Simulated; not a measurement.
## Phonons of NbH2 (Fm-3m) against volume

Wanted: mode Grüneisen parameters of NbH2 (Fm-3m).

Method: DFT PBEsol, scalar-relativistic, plane waves, PAW.

### Step 1. The structure

It takes space group Fm-3m (No. 225, cubic). Conventional cell: a = 4.518 Å, b = 4.518 Å, c = 4.518 Å, α = 90.00°, β = 90.00°, γ = 90.00°. Nb has 8 H at 1.96 Å nearest. Nearest to H lie 4 Nb at 1.96 Å. Farther neighbours are not listed.

Structure file:

```cif
data_structure
_symmetry_space_group_name_H-M 'Fm-3m'
_symmetry_Int_Tables_number 225
_cell_length_a 4.5178
_cell_length_b 4.5178
_cell_length_c 4.5178
_cell_angle_alpha 90.000
_cell_angle_beta 90.000
_cell_angle_gamma 90.000
_cell_volume 92.21
loop_
_atom_site_label
_atom_site_type_symbol
_atom_site_symmetry_multiplicity
_atom_site_Wyckoff_symbol
_atom_site_fract_x
_atom_site_fract_y
_atom_site_fract_z
_atom_site_occupancy
Nb1 Nb 4 a 0.00000 0.00000 0.00000 1
H1 H 8 c 0.25000 0.75000 0.75000 1
```

### Step 2. The dispersion

The cell comes from relaxations at this level that are not shown. Stability and thermal properties need the whole zone. Linear response on a 4×4×4 q mesh gives force constants as far as a supercell of that size would.

Input file input.yaml:

```yaml
crystal:
  lattice:
    - [0.0, 2.2588959129, 2.2588959129]
    - [2.2588959129, 0.0, 2.2588959129]
    - [2.2588959129, 2.2588959129, 0.0]
  atoms:
    - { symbol: Nb, position: [0.0, 0.0, 0.0] }
    - { symbol: H, position: [0.25, 0.25, 0.25] }
    - { symbol: H, position: [0.75, 0.75, 0.75] }
kpoints:
  mp_grid: { grid: [16, 16, 16] }
hamiltonian:
  xc: pbesol
scf:
  occupations: { method: methfessel_paxton, width: 0.15 }
output:
  eigenvalues: true
phonons:
  method: dfpt
  qmesh: [4, 4, 4]
  temperatures: { t_max: 1000, t_step: 50 }
  qpath:
    path:
      - [[0.0, 0.0, 0.0], [0.5, 0.0, 0.5], [0.625, 0.25, 0.625]]
      - [[0.375, 0.375, 0.75], [0.0, 0.0, 0.0], [0.5, 0.5, 0.5], [0.5, 0.25, 0.75], [0.5, 0.0, 0.5]]
    npoints: 10
```

The run is started by

```bash
$ dft run input.yaml --threads 4 --pin off --max-ram 7168MiB --backend cpu --events-out ev --progress --plain --runs-dir out
```

Numbers of over 12 decimals in the logs are rounded to 6 here.

The log of the run:

```text
Engine: dft, aarch64-unknown-linux-gnu
Pseudopotentials: kind: paw
Pseudopotential: Nb, paw, valence charge 13, recommended cutoff 420 eV (normal), Nb.paw
Pseudopotential: H, paw, valence charge 1, recommended cutoff 420 eV (normal), H.paw
Functional definition: PBEsol
  exchange = pbesol_x
  correlation = pbesol_c
Crystal: 3 atoms, lattice volume = 23.053 Å³
Basis set: ecut = 420 eV, 459 PW (Γ), exchange–correlation on 48×48×48 points (8 copies of the dense FFT grid, shifted against one another)
Bands: 12, of which v1, the nominal top of the filled ones, is band 8 counted from 1 (7 counted from 0)
Symmetry: 48 space group operations
k-points: 145 of 4096
Non-local potential: Nb, projectors of the file, l = 0: 3, l = 1: 2, l = 2: 2, l = 3: 1
Non-local potential: H, projectors of the file, l = 0: 2, l = 1: 1
PAW form: soft (Blöchl's): semilocal exchange-correlation on the pseudo side does not see the compensation charge
PAW frozen core: Nb, regenerated for the run's functional, and the local potential with it (the file was generated under x = pbe(κ = 0.804, μ = 0.219515), c = pbe(β = 0.066725))
PAW one-centre angular grid: Nb, 590 points (default); XC on 64 Gauss nodes
PAW one-centre angular grid: H, 110 points (default); XC on 64 Gauss nodes
Initial density: superposition of atomic densities (neutral atoms: chi_scale 0, normalization atom), corrected by the library's trained network
Initial wavefunctions: pseudopotential atomic-orbital guess
Functional: x = pbesol(κ = 0.804, μ = 0.123457), c = pbesol(β = 0.046)
SCF iter   1: F=—  HF=-4527.705313 eV  |F-HF|=—  |Δ(HF+E_count)|=         —  Δρ=7.78e-3  dr2=8.56e-3  ethr=1.77e-3  ⟨swp⟩=5.0  Hψ=9278  notcnv=0
preconditioner: auto → none  [metal: Δε(μ)=0.025 eV  Ē_g=8.960 eV  σ=0.150 eV  W_gap=0.14  n_scr=8 (ndim 8)  ℏωp=20.5 eV  f_vac=0.000  D(μ)=0.84/eV (n_scr^D=8)  sad-step TF]
SCF iter   2: F=—  HF=-4527.703547 eV  |F-HF|=—  |Δ(HF+E_count)|=   1.77e-3  S|Δr|=    0.00e0  Δρ=4.20e-3  dr2=2.64e-3  ethr=5.71e-5  ⟨swp⟩=1.0  Hψ=2900  notcnv=0
SCF iter   3: F=—  HF=-4527.702766 eV  |F-HF|=—  |Δ(HF+E_count)|=   7.81e-4  S|Δr|=    0.00e0  Δρ=2.50e-4  dr2=1.02e-5  ethr=1.76e-5  ⟨swp⟩=2.0  Hψ=1940  notcnv=0
SCF iter   4: F=—  HF=-4527.702765 eV  |F-HF|=—  |Δ(HF+E_count)|=   1.57e-6  S|Δr|=    0.00e0  Δρ=1.16e-4  dr2=1.90e-6  ethr=6.80e-8  ⟨swp⟩=2.2  Hψ=2632  notcnv=0
SCF iter   5: F=—  HF=-4527.702765 eV  |F-HF|=—  |Δ(HF+E_count)|=   1.41e-7  S|Δr|=    0.00e0  Δρ=2.66e-5  dr2=5.05e-8  ethr=1.27e-8  ⟨swp⟩=2.2  Hψ=2645  notcnv=0
SCF iter   6: F=—  HF=-4527.702765 eV  |F-HF|=—  |Δ(HF+E_count)|=   1.20e-8  S|Δr|=    0.00e0  Δρ=8.21e-6  dr2=5.72e-9  ethr=3.37e-10  ⟨swp⟩=1.0  Hψ=1716  notcnv=0
SCF iter   7: F=—  HF=-4527.702765 eV  |F-HF|=—  |Δ(HF+E_count)|=   1.73e-9  S|Δr|=    0.00e0  Δρ=7.52e-7  dr2=4.26e-11  ethr=3.82e-11  ⟨swp⟩=2.2  Hψ=2692  notcnv=0
SCF iter   8: F=-4527.702765 eV  HF=-4527.702765 eV  |F-HF|=1.82e-12  |Δ(HF+E_count)|=  1.82e-12  S|Δr|=    0.00e0  Δρ=4.66e-8  dr2=1.59e-13  ethr=1.00e-12  ⟨swp⟩=5.6  Hψ=6730  notcnv=0
SCF 1 converged in 8 iterations: F = -4527.702765 eV  dr2 = 1.59e-13
  greatest PAW one-centre occupation: 0.997 electrons in one spin orbital (limit 2), on the Nb atom at site 0 (counted from 0), in its partial waves of l = 0
phonons: the bands overlap, so this run is a metal and interpolates without the dipole-dipole term. If the crystal is really an insulator or semiconductor, its LO-TO splitting is missing
NSCF: frozen V_eff on 145 k-points
NSCF: frozen V_eff on 349 k-points
DFPT response loops at q = (0, 0, 0) (fractional): preconditioner auto → Kerker (q_TF=auto, 2.540 Å⁻¹) (partly filled bands, converged f_vac=0.000); β = 1.00, the filter's whole step (`scf.mixing.beta` (0.50) is not read by the response loops under this deck's `scf.mixing.preconditioner`; to damp them name `kerker` or `kerker_dos`, under which they read `scf.mixing.beta`, and type it under 1.00, their step now; both keys bind the ground state too); Broyden in place of MSR1
NSCF: frozen V_eff on 4352 k-points
DFPT response loops at q = (0, 0, 0.25) (fractional): mixed as the last ones told, above
NSCF: frozen V_eff on 2196 k-points
DFPT response loops at q = (0, 0, -0.5) (fractional): mixed as the last ones told, above
NSCF: frozen V_eff on 2320 k-points
DFPT response loops at q = (0, 0.25, 0.25) (fractional): mixed as the last ones told, above
NSCF: frozen V_eff on 8192 k-points
DFPT response loops at q = (0, 0.25, -0.5) (fractional): mixed as the last ones told, above
NSCF: frozen V_eff on 4352 k-points
DFPT response loops at q = (0, 0.25, -0.25) (fractional): mixed as the last ones told, above
NSCF: frozen V_eff on 1242 k-points
DFPT response loops at q = (0, -0.5, -0.5) (fractional): mixed as the last ones told, above
NSCF: frozen V_eff on 2320 k-points
DFPT response loops at q = (0.25, -0.5, -0.25) (fractional): mixed as the last ones told, above
SCF converged after 8 iterations
Stability not checked: this state was not tested for a lower state beside it, because cold or Methfessel-Paxton smearing, or corrected tetrahedra, fill the levels in a way that the test cannot read (fill_not_monotonic; see scf.lower_state_search)
Free energy (F): -4527.702765 eV
Harris-Foulkes:  -4527.702765 eV  (|F-HF|=1.82e-12)
Internal energy: -4527.703753 eV  (E = F + TS)
E sigma→0 (E₀):  -4527.703012 eV
Entropy (-TS):   0.000988 eV (0.329 meV/atom)
Fermi energy:    15.574170 eV
--- Per-component energies (eV) ---
  E_band       = -97.796289
  E_kinetic    = 424.342358
  E_local      = -790.367272  (includes V_loc(G=0)·N_el)
  E_nonlocal   = 124.086095
  E_hartree    = 245.665257
  E_xc         = -193.550095
  E_vxc        = -237.453313  (∫ρ·V_xc dr)
  E_paw        = -3018.688912  (= ΣΔE_a)
  E_vpaw       = -109.732173  (= ΣTr[D̂ρ^β])
  E_aug_tail   = -0.002497  (compensation charges beyond the density's cutoff)
  E_ewald      = -1319.377396
  E_core_change = 0.188709  (= ΣΔE_core)
  E_smearing   = 0.000988  (= −TS)
  E_closure    = -0.000000  (closes the sum)
  Σ components = -4527.702765   (vs F -4527.702765, Δ=0.00e0)
--- Band table (eV; the first three rows and the last of 145) ---
  k-point 0: bands = [... 4 lower, 4.7214, 14.1428, 14.1428, 14.1428, 14.4459, 16.8761, 16.8761, 28.0240]
  k-point 1: bands = [... 4 lower, 4.8331, 13.0242, 14.2001, 14.2001, 15.7013, 16.8261, 16.8261, 26.9141]
  k-point 2: bands = [... 4 lower, 5.1529, 11.9405, 14.3496, 14.3496, 16.7171, 16.7171, 17.1773, 25.6522]
  k-point 144: bands = [... 4 lower, 9.0647, 9.0647, 12.2648, 15.8881, 18.5701, 20.6182, 20.6182, 22.2522]
--- Phonons (Γ-DFPT): 2 representative perturbations + reference (Σ response iterations 6) ---
  ASR residual: 1.083e-5 → 0.000e0 eV/Å²; symmetrization residual: 5.742e-7 eV/Å²
  ASR residual per site (eV/Å²): 1.07e-5 1.08e-5 1.08e-5
  Γ frequencies (cm⁻¹): 0.00 0.00 0.00 1110.98 1110.98 1110.98 1298.54 1298.54 1298.54
--- Phonons (arbitrary-q DFPT): 8 irreducible q on the 4×4×4 mesh ---
  q = [0.0000, 0.0000, 0.0000] (star 1, of the zone-centre solve; hermiticity 1.28e-7, symmetrization 1.27e-13): -0.00 -0.00 0.00 1110.98 1110.98 1110.98 1298.54 1298.54 1298.54
  q = [0.0000, 0.0000, 0.2500] (star 8, 2 solved perturbations on 2176 of 4096 k-point pairs; hermiticity 4.39e-8, symmetrization 4.47e-14): 93.39 93.39 171.19 1133.41 1133.41 1223.60 1309.95 1318.19 1318.19
  q = [0.0000, 0.0000, -0.5000] (star 4, 2 solved perturbations on 1098 of 4096 k-point pairs; hermiticity 2.68e-8, symmetrization 3.69e-14): 143.65 143.65 204.91 1177.82 1177.82 1279.72 1308.47 1308.47 1316.18
  q = [0.0000, 0.2500, 0.2500] (star 6, 4 solved perturbations in 3616 linear systems a pass and spin channel, the states on 1160 of 4096 k-point pairs; hermiticity 4.17e-8, symmetrization 4.00e-14): 118.21 118.21 191.60 1127.92 1127.92 1243.24 1296.80 1339.20 1339.20
  q = [0.0000, 0.2500, -0.5000] (star 24, 4 solved perturbations in 12544 linear systems a pass and spin channel, the states on 4096 of 4096 k-point pairs; hermiticity 1.73e-8, symmetrization 3.86e-14): 158.26 161.47 205.82 1199.49 1213.44 1225.39 1310.09 1310.10 1364.48
  q = [0.0000, 0.2500, -0.2500] (star 12, 4 solved perturbations in 6672 linear systems a pass and spin channel, the states on 2176 of 4096 k-point pairs; hermiticity 2.94e-8, symmetrization 4.43e-14): 132.16 146.16 205.73 1181.29 1194.54 1249.34 1290.63 1319.02 1342.19
  q = [0.0000, -0.5000, -0.5000] (star 3, 4 solved perturbations in 1940 linear systems a pass and spin channel, the states on 621 of 4096 k-point pairs; hermiticity 2.35e-8, symmetrization 3.78e-14): 170.97 170.97 228.09 1190.98 1268.67 1268.67 1294.64 1294.64 1375.51
  q = [0.2500, -0.5000, -0.2500] (star 6, 4 solved perturbations in 3498 linear systems a pass and spin channel, the states on 1160 of 4096 k-point pairs; hermiticity 1.76e-8, symmetrization 8.06e-14): 157.31 200.47 200.47 1190.28 1257.22 1278.13 1278.13 1287.17 1401.47
  sum rule: each row above includes the acoustic sum rule's correction from the zone centre's row sums; it moved no ω² by more than (1.71 cm⁻¹)²
  mesh force constants: q→R imaginary residual 2.04e-18; ASR residual 1.083e-5 → 0.000e0 eV/Å²; symmetrization residual 7.105e-15 eV/Å²
  interpolated dispersion: 62 rows × 9 modes
  density of states and harmonic sums: on the 24×24×24 q-mesh, interpolated from the force constants of a 4×4×4 supercell (no non-analytic term)
  largest difference from the sums on the solved wave vectors: F 1.22e-2 eV, S 1.62e-5 and C_V 4.04e-6 eV/K
  zero-point energy: 0.499734 eV/cell   skipped modes (ω ≤ 0): 3   left out of the sums: 2.41e-5 of the cell's modes: C_V's classical limit lies that fraction below 3 k_B per atom; for a crystal, a wire or a layer, F and S can be off by more, and a phonons.interpolated_qmesh denser along its periods is the remedy for the sampling
```

It took 3 min on 4 threads of Arm Neoverse V2, shared host; peak memory 2.6 GiB.

The column dr2 measures how far the density is from self-consistency, as an energy; F and HF (Harris–Foulkes) agree once it is small.

This step gave:

* volume per atom: 7.684 Å³
* gap on the k-mesh: 0 eV
* sum-rule residual before enforcement: 1.08e-5 eV/Å²
* lowest frequency on the path: 0 cm⁻¹
* point group: m-3m
* highest frequency on the path or at a solved wavevector: 1402 cm⁻¹
* mean frequency: 895.7 cm⁻¹
* Debye temperature (second moment): 1926 K
* logarithmic mean frequency: 627.7 cm⁻¹
* highest optical mode at the zone centre (no LO-TO term): 1299 cm⁻¹
* lowest optical zone-centre mode: 1111 cm⁻¹
* lowest mode on the q mesh (acoustic modes at Γ apart): 93.39 cm⁻¹
* zero-point energy per atom: 166.6 meV
* heat capacity at 300 K: 9.359 J/(mol atoms K)
* vibrational entropy at 300 K: 11.25 J/(mol atoms K)
* edges of the widest gap between branches, on path and mesh: 228.1, 1107 cm⁻¹

Frequencies (cm⁻¹) solved at each irreducible wavevector; negative means imaginary. Frequencies by wavevector, by row:

```csv
q in reciprocal lattice units,star,mode 1,mode 2,mode 3,mode 4,mode 5,mode 6,mode 7,mode 8,mode 9
0 0 0,1,0,0,0,1111,1111,1111,1298,1298,1298
0 0 0.25,8,93.4,93.4,171.2,1133,1133,1224,1310,1318,1318
0 0 -0.5,4,143.7,143.7,204.9,1178,1178,1280,1308,1308,1316
0 0.25 0.25,6,118.2,118.2,191.6,1128,1128,1243,1297,1339,1339
0 0.25 -0.5,24,158.3,161.5,205.8,1200,1213,1225,1310,1310,1364
0 0.25 -0.25,12,132.2,146.2,205.7,1181,1194,1249,1291,1319,1342
0 -0.5 -0.5,3,171,171,228.1,1191,1269,1269,1295,1295,1376
0.25 -0.5 -0.25,6,157.3,200.5,200.5,1190,1257,1278,1278,1287,1402
```

Symmetry leaves 8 wavevectors to solve. The lowest mode among them, the acoustic zeros apart, lies at q = (0, 0, 0.25) and is real, 93.4 cm⁻¹.

### Step 3. Relaxing at another volume, volume ratio 0.97

The volume is scaled by 0.97 and held; symmetry leaves nothing to relax, so this is a single point. The modes can then be followed against volume.

input.yaml, the sections that differ from step 2:

```yaml
crystal:
  lattice:
    - [0.0, 2.2360772223, 2.2360772223]
    - [2.2360772223, 0.0, 2.2360772223]
    - [2.2360772223, 2.2360772223, 0.0]
  atoms:
    - { symbol: Nb, position: [0.0, 0.0, 0.0] }
    - { symbol: H, position: [0.25, 0.25, 0.25] }
    - { symbol: H, position: [0.75, 0.75, 0.75] }
output:
  forces: true
  stress: true
  eigenvalues: true
  write_density: true
  write_potential: true
  elf: true
  volumetric_format: npy
# kpoints, hamiltonian, scf: as in step 2
# phonons: removed
```

The log of the run:

```text
[...]
Crystal: 3 atoms, lattice volume = 22.361 Å³
Basis set: ecut = 420 eV, 411 PW (Γ), exchange–correlation on 48×48×48 points (8 copies of the dense FFT grid, shifted against one another)
Bands: 12, of which v1, the nominal top of the filled ones, is band 8 counted from 1 (7 counted from 0)
Symmetry: 48 space group operations
[...]
k-points: 145 of 4096
[...]
--- Band table (eV; the first three rows and the last of 145) ---
  k-point 0: bands = [... 4 lower, 5.1161, 14.6485, 14.6485, 14.6485, 14.9555, 17.4932, 17.4932, 28.7693]
  k-point 1: bands = [... 4 lower, 5.2318, 13.4997, 14.7080, 14.7080, 16.2467, 17.4399, 17.4399, 27.6015]
  k-point 2: bands = [... 4 lower, 5.5630, 12.3922, 14.8632, 14.8632, 17.3239, 17.3239, 17.7646, 26.3098]
  k-point 144: bands = [... 4 lower, 9.5112, 9.5112, 12.7035, 16.4616, 19.2708, 21.3867, 21.3867, 23.0918]
[key lines of the parts left out:]
SCF converged after 5 iterations
Free energy (F): -4527.689695 eV
Fermi energy:    16.132576 eV
P = ⅓ Tr σ = 6.2222 GPa (62.222 kbar)
```

Run time: 0.78 s. Hardware: 4 threads; peak memory 0.32 GiB.

Numbers from this step:

```yaml
pressure: 6.222 GPa
volume_per_atom: 7.454 Å³
```

Electrostatic potential energy in the ac plane of a cell with a along [110], b along [-110] and c along [001] of the cube at fractional y = 0.000, with atoms of Nb and H within 0.2 Å of it. With pseudopotentials it is smooth inside the atoms' cores, unlike the true potential.

Ten even steps from '0' (-67 eV) to '9' (19 eV), each cell a mean:
```
026899740026899740
357888864357888864
789846988789846988
999867999999867999
999999999999999999
999999999999999999
999999999999999999
999988999999988999
999846999999846999
678867886678867886
137899852137899852
015899730015899730
```
Columns run along a (6.3 Å; values clipped at the 3rd and 97th percentile), rows up along c (4.5 Å), edges of the conventional cell, whose origin can differ from the input's. Atoms in or near the plane, at fractional coordinates: Nb at (0.00, 0.00), Nb at (0.50, 0.00), H at (0.25, 0.25), H at (0.75, 0.25), H at (0.25, 0.75), H at (0.75, 0.75).

Valence density in the ac plane of a cell with a along [110], b along [-110] and c along [001] of the cube at fractional y = 0.000, with atoms of Nb and H within 0.2 Å of it. It is the smooth field of the valence electrons, not physical close to the nuclei.

Values in e/Å³, 7 rows by 16 columns, each cell a mean:
```
4.3 2.8 0.8 0.4 0.4 0.5 1.8 3.9 4.3 2.8 0.8 0.4 0.4 0.5 1.8 3.9
0.7 0.5 0.4 1.0 1.3 0.6 0.4 0.6 0.7 0.5 0.4 1.0 1.3 0.6 0.4 0.6
0.1 0.2 0.2 0.4 0.5 0.3 0.2 0.1 0.1 0.2 0.2 0.4 0.5 0.3 0.2 0.1
0.1 0.1 0.2 0.2 0.3 0.2 0.1 0.1 0.1 0.1 0.2 0.2 0.3 0.2 0.1 0.1
0.2 0.2 0.3 0.6 0.8 0.4 0.2 0.2 0.2 0.2 0.3 0.6 0.8 0.4 0.2 0.2
1.3 0.8 0.5 0.8 1.1 0.5 0.6 1.1 1.3 0.8 0.5 0.8 1.1 0.5 0.6 1.1
4.7 3.5 1.0 0.3 0.3 0.5 2.2 4.6 4.7 3.5 1.0 0.3 0.3 0.5 2.2 4.6
```
Columns run along a (6.3 Å), rows up along c (4.5 Å), edges of the conventional cell, whose origin can differ from the input's. Atoms in or near the plane, at fractional coordinates: Nb at (0.00, 0.00), Nb at (0.50, 0.00), H at (0.25, 0.25), H at (0.75, 0.25), H at (0.25, 0.75), H at (0.75, 0.75).

ELF in the ac plane of a cell with a along [110], b along [-110] and c along [001] of the cube at fractional y = 0.000, with atoms of Nb and H within 0.2 Å of it. It is the smooth field of the valence electrons, not physical close to the nuclei.

Ten even steps from '_' (0.18) to '@' (0.97), each cell a mean:
```
==**--__::....++++==**--__::....++++
**==..--##++::--++**==..--##++::--++
..__..##@@@@==__....__..##@@@@==__..
____--##@@%%++..______--##@@%%++..__
__..::==++++--..____..::==++++--..__
__..............____..............__
__....::::::::....__....::::::::....
__..::++####==..____..::++####==..__
____--%%@@@@++..______--%%@@@@++..__
==::..**@@%%::..--==::..**@@%%::..--
**++::::++--..==****++::::++--..==**
..**==__..__::**==..**==__..__::**==
```
Columns run along a (6.3 Å), rows up along c (4.5 Å), edges of the conventional cell, whose origin can differ from the input's. Atoms in or near the plane, at fractional coordinates: Nb at (0.00, 0.00), Nb at (0.50, 0.00), H at (0.25, 0.25), H at (0.75, 0.25), H at (0.25, 0.75), H at (0.75, 0.75).

(Continued in part 2 of 2.)

[Logs are printed without paths, hosts, clocks, repeated set-up lines and the standing remarks that a program may print on its own settings, such as how far it seeks lower states.]

[Hosts, paths, dates, database ids (printed as entryN), source tags and the programs' standing remarks are cut or masked in the printed files.]
